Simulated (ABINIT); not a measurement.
## CaF2 (Fluorite): G0W0 in ABINIT against the k mesh

Wanted: the cheapest k mesh that holds the gap of CaF2 (Fluorite).

Method: LDA and many-body steps on it, plane waves, in ABINIT 10.8.3.

This is a report of a sequence of runs, with most program output left out.

## 1. The starting structure

Symmetry: Fm-3m, No. 225, cubic system. The conventional cell has a = 5.462 Å, b = 5.462 Å, c = 5.462 Å, α = 90.00°, β = 90.00°, γ = 90.00°. Nearest to Ca lie 8 F at 2.37 Å. Nearest to F lie 4 Ca at 2.37 Å. Farther neighbours and most contacts between anions are not listed.

As a file:

```cif
data_structure
_symmetry_space_group_name_H-M 'Fm-3m'
_symmetry_Int_Tables_number 225
_cell_length_a 5.4620
_cell_length_b 5.4620
_cell_length_c 5.4620
_cell_angle_alpha 90.000
_cell_angle_beta 90.000
_cell_angle_gamma 90.000
_cell_volume 162.95
loop_
_atom_site_label
_atom_site_type_symbol
_atom_site_symmetry_multiplicity
_atom_site_Wyckoff_symbol
_atom_site_fract_x
_atom_site_fract_y
_atom_site_fract_z
_atom_site_occupancy
Ca1 Ca 4 a 0.00000 0.00000 0.00000 1
F1 F 8 c 0.25000 0.75000 0.75000 1
```

The cell and positions come from the Crystallography Open Database and are kept as given unless a step says otherwise.

## 2. Empty states on the mesh, 4×4×4 mesh, 86 bands

This step: ABINIT 10.8.3; DFT, LDA, plane waves, norm-conserving pseudopotentials.

The sums over transitions need many empty states on a uniform mesh; this step solves for them.

run.abi

```
acell 3*1.0 Angstrom
rprim 
  0.000000000000 2.731000000000 2.731000000000
  2.731000000000 0.000000000000 2.731000000000
  2.731000000000 2.731000000000 -0.000000000000
ntypat 2
znucl 20 9
natom 3
typat 1 2 2
xred 
  0.000000000000 0.000000000000 0.000000000000
  0.250000000000 0.250000000000 0.250000000000
  0.750000000000 0.750000000000 0.750000000000
pp_dirpath "pseudos"
pseudos "Ca.upf, F.upf"
ecut 36
ngkpt 4 4 4
nshiftk 1
shiftk 0 0 0
kptopt 1
chksymbreak 0
irdden 1
istwfk *1
nband 86
prtvol 0
optdriver 6
gwr_task "HDIAGO"
paral_kgb 0
occopt 1
indata_prefix "in"
outdata_prefix "out"
tmpdata_prefix "tmp"
```

On the command line:

```sh
$ OMP_NUM_THREADS=1 mpirun -n 4 abinit run.abi > log
```

Wall time 41 s (4 MPI ranks of Arm Neoverse V1, shared host); peak memory 2 GiB; 2.7 min of CPU time.

This step gave:

```yaml
gap: 6.948 eV
k_of_the_valence_top: 0.5, 0.5, 0
k_of_the_conduction_bottom: 0, 0, 0
least_direct_gap: 7.206 eV
k_points_computed: 8
lowest_point_of_the_top_converged_band_above_the_valence_top: 73.3676 eV
```

On this mesh the gap is 6.948 eV.

The density comes from a self-consistent run that is not shown.

## 3. Empty states on the mesh, 2×2×2 mesh, 32 bands

Edit run.abi of step 2 so:

```diff
@@ -16,3 +16,3 @@
 ecut 36
-ngkpt 4 4 4
+ngkpt 2 2 2
 nshiftk 1
@@ -21,10 +21,10 @@
 chksymbreak 0
+iscf -2
 irdden 1
 istwfk *1
-nband 86
+nband 32
+nbdbuf 4
+tolwfr 1e-09
+nstep 60
 prtvol 0
-optdriver 6
-gwr_task "HDIAGO"
-paral_kgb 0
-occopt 1
 indata_prefix "in"
```

Run time: 3.5 s. Hardware: 4 MPI ranks; peak memory 0.24 GiB.

Numbers from this step:

```
gap                                                           : 6.948 eV
k of the valence top                                          : 0.5, 0.5, 0
k of the conduction bottom                                    : 0, 0, 0
least direct gap                                              : 7.206 eV
k points computed                                             : 3
lowest point of the top converged band, above the valence top : 27.08 eV
```

On this mesh the gap is 6.948 eV.

## 4. Empty states on the mesh, 6×6×6 mesh, 32 bands

Edit run.abi of step 3 so:

```diff
@@ -16,3 +16,3 @@
 ecut 36
-ngkpt 2 2 2
+ngkpt 6 6 6
 nshiftk 1
```

Wall time 8 s (4 MPI ranks); peak memory 0.26 GiB; 32 s of CPU time.

This step gave:

* gap: 6.948 eV
* k of the valence top: 0.5, 0.5, 0
* k of the conduction bottom: 0, 0, 0
* least direct gap: 7.206 eV
* k points computed: 16
* lowest point of the top converged band, above the valence top: 26.67 eV

On this mesh the gap is 6.948 eV.

## 5. Screening, 2×2×2 mesh, 28 bands, screening to 106.1 eV

The RPA dielectric matrix is built and inverted for each q.

This step: RPA screening on LDA, plane waves, norm-conserving pseudopotentials.

Edit run.abi of step 4 so:

```diff
@@ -16,3 +16,3 @@
 ecut 36
-ngkpt 6 6 6
+ngkpt 2 2 2
 nshiftk 1
@@ -21,10 +21,11 @@
 chksymbreak 0
-iscf -2
-irdden 1
 istwfk *1
-nband 32
-nbdbuf 4
-tolwfr 1e-09
-nstep 60
-prtvol 0
+occopt 1
+irdwfk 1
+optdriver 3
+nband 28
+ecuteps 3.9
+inclvkb 2
+awtr 1
+symchi 1
 indata_prefix "in"
```

The job ended after 2.5 s (4 MPI ranks; peak memory 0.1 GiB).

Numbers from this step:

```
ε∞ with local fields, on this mesh, along the program's q direction : 2.251
the same without local fields                                       : 2.402
plasma frequency                                                    : 28.50 eV
plane waves in the screening matrix                                 : 113
```

Local fields lower ε∞ by 6 %. On a Γ-centred mesh this coarse the value itself is usually too large, while a short band sum pulls it down.

## 6. 2×2×2

This step: G0W0 on LDA, plane waves, norm-conserving pseudopotentials.

Edit run.abi of step 5 so:

```diff
@@ -24,8 +24,17 @@
 irdwfk 1
-optdriver 3
+optdriver 4
 nband 28
+gwcalctyp 0
+ecutsigx 36
+symsigma 1
+nkptgw 2
+kptgw 
+  0.5000000000 0.5000000000 0.0000000000
+  0.0000000000 0.0000000000 0.0000000000
+bdgw 
+  10 14
+  10 15
 ecuteps 3.9
-inclvkb 2
-awtr 1
-symchi 1
+irdscr 1
+ppmodel 1
 indata_prefix "in"
```

The job ended after 2.6 s (4 MPI ranks; peak memory 0.12 GiB).

This step gave:

```yaml
g0w0_gap_on_the_points_computed: 10.71 eV
starting_gap_on_the_mesh: 6.948 eV
k_of_the_valence_top: 0.5, 0.5, 0
k_of_the_conduction_bottom: 0, 0, 0
z_at_the_valence_top: 0.815
z_at_the_conduction_bottom: 0.894
least_direct_g0w0_gap_on_the_computed_points: 11.02 eV
```

## 7. Screening, 4×4×4 mesh, 28 bands, screening to 106.1 eV

This step: RPA screening on LDA, plane waves, norm-conserving pseudopotentials.

Edit run.abi of step 6 so:

```diff
@@ -16,3 +16,3 @@
 ecut 36
-ngkpt 2 2 2
+ngkpt 4 4 4
 nshiftk 1
@@ -24,17 +24,8 @@
 irdwfk 1
-optdriver 4
+optdriver 3
 nband 28
-gwcalctyp 0
-ecutsigx 36
-symsigma 1
-nkptgw 2
-kptgw 
-  0.5000000000 0.5000000000 0.0000000000
-  0.0000000000 0.0000000000 0.0000000000
-bdgw 
-  10 14
-  10 15
 ecuteps 3.9
-irdscr 1
-ppmodel 1
+inclvkb 2
+awtr 1
+symchi 1
 indata_prefix "in"
```

Run time: 4.6 s. Hardware: 4 MPI ranks; peak memory 0.46 GiB; 18 s of CPU time.

This step gave:

| Item | Value |
| --- | --- |
| ε∞ with local fields, on this mesh, along the program's q direction | 2.184 |
| the same without local fields | 2.334 |
| plasma frequency | 28.50 eV |
| plane waves in the screening matrix | 113 |

## 8. 4×4×4

The self-energy is evaluated for the states that the input lists, and the levels follow from it, in one-shot runs by the linearised quasiparticle equation.

This step: G0W0 on LDA, plane waves, norm-conserving pseudopotentials.

Edit run.abi of step 7 so:

```diff
@@ -24,8 +24,17 @@
 irdwfk 1
-optdriver 3
+optdriver 4
 nband 28
+gwcalctyp 0
+ecutsigx 36
+symsigma 1
+nkptgw 2
+kptgw 
+  0.5000000000 0.5000000000 0.0000000000
+  0.0000000000 0.0000000000 0.0000000000
+bdgw 
+  10 14
+  10 15
 ecuteps 3.9
-inclvkb 2
-awtr 1
-symchi 1
+irdscr 1
+ppmodel 1
 indata_prefix "in"
```

Run time: 3.3 s. Hardware: 4 MPI ranks; peak memory 0.55 GiB; 13 s of CPU time.

Numbers from this step:

| Item | Value |
| --- | --- |
| G0W0 gap on the points computed | 10.94 eV |
| starting gap on the mesh | 6.948 eV |
| k of the valence top | 0.5, 0.5, 0 |
| k of the conduction bottom | 0, 0, 0 |
| Z at the valence top | 0.803 |
| Z at the conduction bottom | 0.892 |
| least direct G0W0 gap on the computed points | 11.24 eV |

The gap on the mesh goes from 6.95 eV to 10.94 eV, a correction of +3.99 eV.

## 9. Screening, 6×6×6 mesh, 28 bands, screening to 106.1 eV

This step: RPA screening on LDA, plane waves, norm-conserving pseudopotentials.

Edit run.abi of step 8 so:

```diff
@@ -16,3 +16,3 @@
 ecut 36
-ngkpt 4 4 4
+ngkpt 6 6 6
 nshiftk 1
@@ -24,17 +24,8 @@
 irdwfk 1
-optdriver 4
+optdriver 3
 nband 28
-gwcalctyp 0
-ecutsigx 36
-symsigma 1
-nkptgw 2
-kptgw 
-  0.5000000000 0.5000000000 0.0000000000
-  0.0000000000 0.0000000000 0.0000000000
-bdgw 
-  10 14
-  10 15
 ecuteps 3.9
-irdscr 1
-ppmodel 1
+inclvkb 2
+awtr 1
+symchi 1
 indata_prefix "in"
```

Elapsed: 17 s, on 4 MPI ranks; peak memory 0.66 GiB; 68 s of CPU time.

Numbers from this step:

```
ε∞ with local fields, on this mesh, along the program's q direction : 2.185
the same without local fields                                       : 2.335
plasma frequency                                                    : 28.50 eV
plane waves in the screening matrix                                 : 113
```

## 10. 6×6×6

This step: G0W0 on LDA, plane waves, norm-conserving pseudopotentials.

Edit run.abi of step 9 so:

```diff
@@ -24,8 +24,17 @@
 irdwfk 1
-optdriver 3
+optdriver 4
 nband 28
+gwcalctyp 0
+ecutsigx 36
+symsigma 1
+nkptgw 2
+kptgw 
+  0.5000000000 0.5000000000 0.0000000000
+  0.0000000000 0.0000000000 0.0000000000
+bdgw 
+  10 14
+  10 15
 ecuteps 3.9
-inclvkb 2
-awtr 1
-symchi 1
+irdscr 1
+ppmodel 1
 indata_prefix "in"
```

Run time: 4.4 s. Hardware: 4 MPI ranks; peak memory 0.67 GiB.

Numbers from this step:

```yaml
g0w0_gap_on_the_points_computed: 10.96 eV
starting_gap_on_the_mesh: 6.948 eV
k_of_the_valence_top: 0.5, 0.5, 0
k_of_the_conduction_bottom: 0, 0, 0
least_direct_g0w0_gap_on_the_computed_points: 11.25 eV
```

Against the run before, the gap moves by +0.018 eV.

## 11. The runs together

Times are wall times on 4 MPI ranks of Arm Neoverse V1, shared host, good to a factor of about two. A run's time includes the screening step that it read.

```tsv
run	mesh	bands	screening cutoff (eV)	DFT gap (eV)	gap on the mesh (eV)	direct (eV)	ε∞ used	time
2×2×2	2×2×2	28	106.1	6.948	10.715	11.020	2.25	5.1 s
4×4×4	4×4×4	28	106.1	6.948	10.938	11.238	2.18	7.9 s
6×6×6	6×6×6	28	106.1	6.948	10.956	11.254	2.19	22 s
```

## 12. Summary of results

| Property | Result |
| --- | --- |
| 2×2×2 | 10.715 eV |
| 4×4×4 | 10.938 eV |
| 6×6×6 | 10.956 eV |
| known limits | not at the basis limit; coarse k mesh |

What this shows: The setting moved: k mesh. From 2×2×2 to 6×6×6 the gap moves by +0.24 eV, for 4.2 times the time. The last step still moves it by +0.018 eV. Bands and screening cutoff are coupled, so a series along one setting does not show full convergence. Bands and cutoff are finite, so the gap is not at the basis limit. The miss can reach some tenths of an eV and take either sign; the mesh is an error of its own. In the G0W0 runs levels were corrected at 2 k points alone, so a gap called «on the mesh» is the least over those, and an edge elsewhere would be missed. The 2×2×2 mesh is coarse for this cell, which bears on the long-range parts of exchange and screening.

[Paths, hosts, dates, memory and timing lines, banners, echoed tables and standing remarks are left out of the program output.]

[Logs are printed without paths, hosts, clocks, repeated set-up lines and the standing remarks that a program may print on its own settings, such as how far it seeks lower states.]

[Runs of the session that timed out or met a known fault of the program may be left out.]

[Hosts, paths, dates, database ids (printed as entryN), source tags and the programs' standing remarks are cut or masked in the printed files.]

[G0W0 gaps are taken among the corrected bands and points alone; a level outside them can change the order at an edge.]

[Where the unnamed code stands beside ABINIT at settings called matched, ABINIT's density can come from a denser mesh and the files from another edition; pairs whose starting gaps differed by over 0.03 eV were left out, so agreement reads better than it is.]
